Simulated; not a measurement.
# Optical spectrum of NiHS2 (model structure), level by level, part 2 of 2

Aim: to see which settings the spectrum of NiHS2 (model structure) depends on, and what each costs. The structure is a model built here, which may or may not match a known phase.

DFT, PBE+U, plane-wave PAW, default files, scalar-relativistic, independent-particle optical response without local fields.

So far. Step 4 (Cutoff, 300 eV): The strongest peak stays at 7.46 eV, in 55 % of the base run's time. Step 5 (Functional LDA): The strongest peak goes from 7.46 to 7.30 eV, at about the same cost.

**6. A changed input**

In this try the input is made faulty on purpose, to show what that does.

This step: DFT, PBE+U, plane-wave PAW, default files, scalar-relativistic, independent-particle optical response without local fields.

The input, input.yaml:

```yaml
crystal:
  lattice:
    - [3.7253617935, 0.0683432056, 0.0]
    - [2.1337048796, 3.0545531217, 0.0]
    - [0.0, 0.0, 31.3947733633]
  atoms:
    - { symbol: Ni, position: [0.5716659949, 0.5716659949, 0.2822766231], spin: 1.0 }
    - { symbol: S, position: [-0.0004255885, -0.0004255885, 0.3301969632] }
    - { symbol: S, position: [0.234938265, 0.234938265, 0.247300917] }
    - { symbol: H, position: [0.1810355586, 0.1810355586, 0.3502861015] }
  periodic: [true, true, false]
magnetization:
  spin_polarized: true
kpoints:
  mp_grid: { grid: [12, 12, 1] }
scf:
  occupations: { method: fermi_dirac, width: 0.1 }
  max_iter: 60
hamiltonian:
  xc: pbe
  pseudopotentials: { kind: paw }
  hubbard: [{ species: Ni, l: d, u_eff: 6.2 }]
output:
  optics:
    e_range: [0, 10]
    de: 0.05
    sigma: 0.1
    drude_damping: 0.1
    nscf_kmesh: { grid: [1, 1, 1] }
    bands: { spectra_wanted_up_to: 10 }
    kdotp_interpolation: "off"
```

Run with:

```
$ dft run input.yaml --threads 4 --pin off --max-ram 8192MiB --backend cpu --events-out ev --progress --plain --runs-dir out
```

Numbers of over 12 decimals in the logs are rounded to 6 here.

What it wrote:

```text
[...]
Crystal: 4 atoms, lattice volume = 352.673 Å³
Basis set: ecut = 420 eV, 6887 PW (Γ)
Bands: 20, of which v1, the nominal top of the filled ones, is band 16 counted from 1 (15 counted from 0)
Symmetry: 2 space group operations
[...]
k-points: 43 of 144 (time reversal used)
[...]
Starting moments: Σ|m| = 1 μB on 1 of 4 sites
[...]
SCF iter   1: F=—  HF=-7658.257769 eV  |F-HF|=—  |Δ(HF+E_count)|=         —  Δρ=5.05e-2 (↑1.77e-2 ↓5.05e-2)  dr2=1.52e1  dr2_m=9.76e-1  M=0.268 μB ∫|m|=0.357 μB  β_m=0.30  ethr=3.10e-3  ⟨swp⟩=12.4  Hψ=13779  notcnv=0
[...]
SCF iter  47: F=-7657.789177 eV  HF=-7657.789177 eV  |F-HF|=1.64e-11  |Δ(HF+E_count)|=  2.64e-11  Δρ=1.42e-8 (↑5.45e-9 ↓1.42e-8)  dr2=1.52e-12  dr2_m=2.26e-13  M=1.001 μB ∫|m|=1.578 μB  ethr=1.00e-12  ⟨swp⟩=3.8  Hψ=7121  notcnv=0
SCF 1 converged in 47 iterations: F = -7657.789177 eV  dr2 = 1.52e-12
[...]
Symmetry: 1 space group operations
k-points: 74 of 144 (time reversal used)
[...]
SCF iter   4: F=—  HF=-7657.789176 eV  |F-HF|=—  |Δ(HF+E_count)|=   1.05e-4  Δρ=2.69e-5 (↑2.08e-5 ↓2.69e-5)  dr2=7.63e-6  dr2_m=8.37e-8  M=1.001 μB ∫|m|=1.578 μB  ethr=5.99e-7  ⟨swp⟩=1.2  Hψ=6671  notcnv=0
an SCF along what the orbitals of the run's state read of its open shells (or to have them read: on a GPU, or by another smearing), with 1 of the crystal's symmetry operations given up (74 k-points in place of 43), reached no lower state that the run goes on to. This is no proof of a minimum
NSCF: frozen V_eff on 1 k-points
SCF converged after 47 iterations
Magnetization: 1.0013 μB (16.0007 up, 14.9993 down)
Absolute magnetization: 1.5770 μB (∫|ρ↑−ρ↓|, with the PAW one-centre terms)
[...]
Per-site moments (μB) at R_I (Å): [(1.188579, 0.944574), (-0.00723597, 0.560952), (-0.127006, 0.944574), (0.00317195, 0.560952)]
Free energy (F): -7657.789177 eV
[...]
Internal energy: -7657.768171 eV  (E = F + TS)
E sigma→0 (E₀):  -7657.778674 eV
Entropy (-TS):   -0.021006 eV (-5.252 meV/atom)
Fermi energy:    -5.532187 eV
[...]
--- Band table (eV; the first three rows and the last of 86) ---
  k-point 0 ↑: bands = [... 12 lower, -8.0215, -6.0442, -6.0413, -5.3929, -4.2977, -1.8893, -1.0811, -0.4692]
  k-point 1 ↑: bands = [... 12 lower, -8.0786, -6.4174, -5.9658, -5.4849, -4.6240, -1.7201, -0.9698, -0.3432]
  k-point 2 ↑: bands = [... 12 lower, -8.2657, -7.1218, -5.9754, -5.7897, -5.1787, -1.4028, -0.7176, -0.0080]
  k-point 42 ↓: bands = [... 12 lower, -7.8021, -6.9634, -6.7694, -3.7435, -3.6174, -1.5981, 0.2414, 1.6499]
  the weakly bound empty levels are not read free of the cell's end (hubbard_term)
Occupation matrices written to <dir>
```

Wall time 2.1 min (4 threads of Arm Neoverse V2, shared host); peak memory 2.2 GiB.

Reading the cycles: dr2 is the Hartree energy of the density residual (eV), the measure of convergence; HF is the Harris–Foulkes estimate of the energy, which meets the free energy F at convergence.

The run finished. A setting was moved off its sound value on purpose, so it serves as a test and not as the result.

The fault put into the input: one k-point with the interpolation off (output.optics.kdotp_interpolation = "off" and output.optics.nscf_kmesh.grid = [1, 1, 1]).

The cure is to go back to the base run's input.

The absorbance of the free sheet, E ∥ x has structure finer than the step of the table below, so its rows give means over 0.5 eV, whole bins alone (the curve runs from 0.3 to 10 eV). Peaks (eV: height): sound run 3.15: 6.30, 4.35: 4.71, 5.35: 6.42, 7.45: 14.9, 8.90: 13.2; this run 4.20: 24.5, 4.95: 24.0, 5.35: 44.9, 6.15: 37.6, 7.00: 42.9, 7.55: 36.2, 8.05: 19.2.

The runs together, line E ∥ x. The absorbance of the free sheet, E ∥ x by photon energy; means over each step:

```
photon energy (eV)  sound run (%)  this run (%)
               1.0           2.87          1.33
               1.5           2.19          3.11
               2.0           3.12          3.05
               2.5           3.13          7.09
               3.0           4.51         0.357
               3.5           2.23          4.59
               4.0           2.81          7.97
               4.5           4.48          6.93
               5.0           4.45          17.1
               5.5           5.14          17.9
               6.0           7.79          18.5
               6.5           9.21          6.91
               7.0           9.92          25.6
               7.5           14.0          19.4
               8.0           10.6          11.9
               8.5           10.9          9.47
               9.0           12.5          11.9
               9.5           9.88          11.2
```

**7. Biaxial strain, x +2.0 %, y +2.0 %**

Deforming the cell changes overlaps and with them gaps and oscillator strengths.

input.yaml: that of step 6 with these lines changed.

```diff
@@ -2,4 +2,4 @@
   lattice:
-    - [3.7253617935, 0.0683432056, 0.0]
-    - [2.1337048796, 3.0545531217, 0.0]
+    - [3.7998690294, 0.0697100697, 0.0]
+    - [2.1763789771, 3.1156441842, 0.0]
     - [0.0, 0.0, 31.3947733633]
@@ -14,6 +14,5 @@
 kpoints:
-  mp_grid: { grid: [12, 12, 1] }
+  mp_grid: { grid: [11, 11, 1] }
 scf:
   occupations: { method: fermi_dirac, width: 0.1 }
-  max_iter: 60
 hamiltonian:
@@ -28,4 +27,3 @@
     drude_damping: 0.1
-    nscf_kmesh: { grid: [1, 1, 1] }
+    nscf_kmesh: { grid: [20, 20, 1] }
     bands: { spectra_wanted_up_to: 10 }
-    kdotp_interpolation: "off"
```

What it wrote:

```text
[...]
Crystal: 4 atoms, lattice volume = 366.921 Å³
Basis set: ecut = 420 eV, 7247 PW (Γ)
Bands: 20, of which v1, the nominal top of the filled ones, is band 16 counted from 1 (15 counted from 0)
[...]
k-points: 36 of 121 (time reversal used)
[...]
SCF 1 converged in 47 iterations: F = -7657.765326 eV  dr2 = 9.02e-13
[...]
k-points: 61 of 121 (time reversal used)
[...]
SCF converged after 47 iterations
Magnetization: 1.0017 μB (16.0008 up, 14.9992 down)
[...]
Free energy (F): -7657.765326 eV
[...]
Fermi energy:    -5.609391 eV
[...]
(head of the table of spectra)
# intraband_term = drude
# n_periodic_directions = 2
[...]
# eps1_interband_at_0_completed(xx yy zz) = 5.280671 7.695787 2.170338
# k_sum = mesh_cells
# eps2_relative_error = 0.0005
# drude_weight_relative_error = 0.0140
# eps1_interband_at_0_relative_error = 0.0037
# f_sum_interband_n_eff(xx yy zz) = 14.533915 14.454732 14.349122
# f_sum_interband_n_eff_momentum_only(xx yy zz) = 15.759366 15.701903 15.671420
# fermi_ev = -5.607074
# fermi_mp_grid = 20 20 1
# fermi_mp_shift = 0 0 0
# occupation_method = fermi_dirac
# smearing_width_ev = 1e-1
# drude_damping_ev = 1e-1
[...]
# drude_plasma_energy_ev(xx yy zz) = 0.504674 0.579954 0.000000
# f_sum_intraband_n_eff(xx yy zz) = 0.067777 0.089505 0.000000
# f_sum_n_eff(xx yy zz) = 14.601691 14.544236 14.349122 of n_electrons = 31.000000
```

Wall time 9 min (4 threads); peak memory 4.8 GiB.

This step gave:

```
absolute magnetization                              : 1.698 μB
site moments                                        : 1.253, -0.009723, -0.1601, 0.002932 μB
strongest absorbance peak                           : 7.344 eV
peak absorbance                                     : 15.39 %
bands summed                                        : 57
spectra valid up to                                 : 15.76 eV
program's estimate of the k-sum error in Im epsilon : 0.05 %
electrons in the f-sum                              : 14.60
```

The atoms keep their fractional positions in the strained cell; they aren't relaxed. The gap is so small that the smearing puts carriers across it; at a true gap they would be absent, and excitons are missing too.

The absorbance of the free sheet, E ∥ x has structure finer than the step of the table below, so its rows give means over 0.5 eV, whole bins alone (the curve runs from 0.3 to 10 eV). Peaks (eV: height): base run 3.15: 6.30, 4.35: 4.71, 5.35: 6.42, 7.45: 14.9, 8.90: 13.2; biaxial strain, x +2.0 %, y +2.0 % 3.15: 5.76, 4.40: 4.75, 7.35: 15.4, 8.70: 13.2.

The runs together, line E ∥ x. Absorbance of the free sheet, E ∥ x against photon energy; means over each step:

```csv
photon energy (eV),base run (%),"biaxial strain, x +2.0 %, y +2.0 % (%)"
1.0,2.87,2.63
1.5,2.19,1.85
2.0,3.12,2.87
2.5,3.13,3.00
3.0,4.51,4.27
3.5,2.23,2.19
4.0,2.81,3.05
4.5,4.48,4.17
5.0,4.45,3.98
5.5,5.14,5.01
6.0,7.79,8.53
6.5,9.21,9.19
7.0,9.92,10.5
7.5,14.0,13.4
8.0,10.6,9.62
8.5,10.9,11.3
9.0,12.5,11.5
9.5,9.88,9.45
```

The strongest peak goes from 7.46 to 7.34 eV, at about the same cost.

**8. Cost and result**

Missteps, static runs and runs along another axis are left out of this table.

Times are for 4 threads of Arm Neoverse V2, shared host. The series side by side:

```
no.                                 run  strongest absorbance peak (eV)     time  memory (GiB)
  1                            spectrum                           7.455  9.1 min           4.6
  2                      cutoff, 300 eV                           7.461    5 min           3.7
  3                      functional LDA                           7.295  8.7 min           4.6
  4  biaxial strain, x +2.0 %, y +2.0 %                           7.344    9 min           4.8
```

**9. What came out**

- strongest absorbance peak: 7.46 eV
- peak absorbance: 14.9 %

What this shows: In the base run the highest peak of the absorbance, the carriers’ rise at the lowest energies apart, is 14.9 % of normally incident light, at 7.46 eV (E ∥ x, up to 10 eV). The carriers' damping of 0.1 eV is typed, not computed; it shapes the response at the lowest energies. The magnetic state comes from one start and need not be the lowest. In the base run the cell is 31.4 Å high, and the in-plane polarisability is (ε − 1) times that height over 4π; a run in another cell uses its own height. Bands touch or overlap by little at this level, so the carriers are few and their weight hangs on smearing, mesh and functional. The Fermi-Dirac width of 0.1 eV acts as an electron temperature of 1200 K in the carriers' term.

[Logs are printed without paths, hosts, clocks, repeated set-up lines and the standing remarks that a program may print on its own settings, such as how far it seeks lower states.]

[Hosts, paths, dates, database ids (printed as entryN), source tags and the programs' standing remarks are cut or masked in the printed files.]
